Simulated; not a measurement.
# CaF2 (Fluorite, Fm-3m): ε0 along the axis against strain, fitted and tested on a withheld row

System: CaF2 (Fluorite, Fm-3m), 2 F and 1 Ca in the cell. From the study “CaF2 (Fluorite, Fm-3m) under biaxial strain in the (111) plane”.

Method: DFT LDA, scalar-relativistic, plane waves, PAW; PAW set soft_1. Settings shared by all rows: cutoff 420 eV, 8×8×8 k-mesh. The PAW files were made for PBE; the program adapts parts of them to the functional of the run, but their partial waves stay those of PBE, an approximation that was not tested in this session. Only the zone centre was solved, so an instability at another wavevector cannot show here.

Stress is positive in compression; energies are extrapolated to zero smearing, and E0 is that at rest; the axis is the normal of the plane; the edges not held and the atoms are relaxed in each cell.

Computed values, one withheld:

| strain (%) | ε0 along the axis |
| --- | --- |
| -4 | 8.108 |
| -3 | 7.905 |
| -2 | 7.693 |
| -1 | 7.479 |
| 0 | 7.272 |
| 1 | ? |
| 2 | 6.877 |
| 3 | 6.694 |
| 4 | 6.523 |

Q: Choose a law, fit it, and give the withheld ε0 along the axis (strain = 1 %).

**Law.** No simple law fixes how ε0 follows the strain; it is smooth while the state stays the same, so a cubic is fitted. In symbols, ε0 = c0 + c1 x + c2 x² + c3 x³, x in %.

**Fit.** Least squares on 8 rows gives c0 = 7.27307, c1 = -0.20592, c2 = 0.0027293 and c3 = 4.8210e-4.

| strain (%) | computed | fit | computed − fit |
| --- | --- | --- | --- |
| -4 | 8.108 | 8.1096 | -0.0016 |
| -3 | 7.905 | 7.9024 | 0.0026 |
| -2 | 7.693 | 7.6920 | 0.0010 |
| -1 | 7.479 | 7.4812 | -0.0022 |
| 0 | 7.272 | 7.2731 | -0.0011 |
| 2 | 6.877 | 6.8760 | 0.0010 |
| 3 | 6.694 | 6.6929 | 0.0011 |
| 4 | 6.523 | 6.5239 | -0.0009 |

At zero strain ε0 changes by -2.83 % for each percent of strain.

**Prediction.** At strain = 1 % the law predicts 7.0704. The computed value is 7.068, 0.0024 below the prediction (under 0.1 % of it). The row lies between fitted rows, so this is an interpolation. The miss is 1.5 times the rms residual of the fit, 0.0016.

Wall times in the study that this comes from, which may hold more runs than are used here (LDA, CaF2, 3 atoms, k-mesh 8×8×8, cutoff 420 eV), all on 4 threads of Intel Xeon at 2.50GHz (Skylake/Cascade Lake), shared host:

| run | runs | wall time |
| --- | --- | --- |
| cell relaxation | 10 | 2.3 to 15 s each |
| DFPT phonons | 9 | 16 to 28 s each |

[Hosts, paths, dates, database ids (printed as entryN), source tags and the programs' standing remarks are cut or masked in the printed files.]
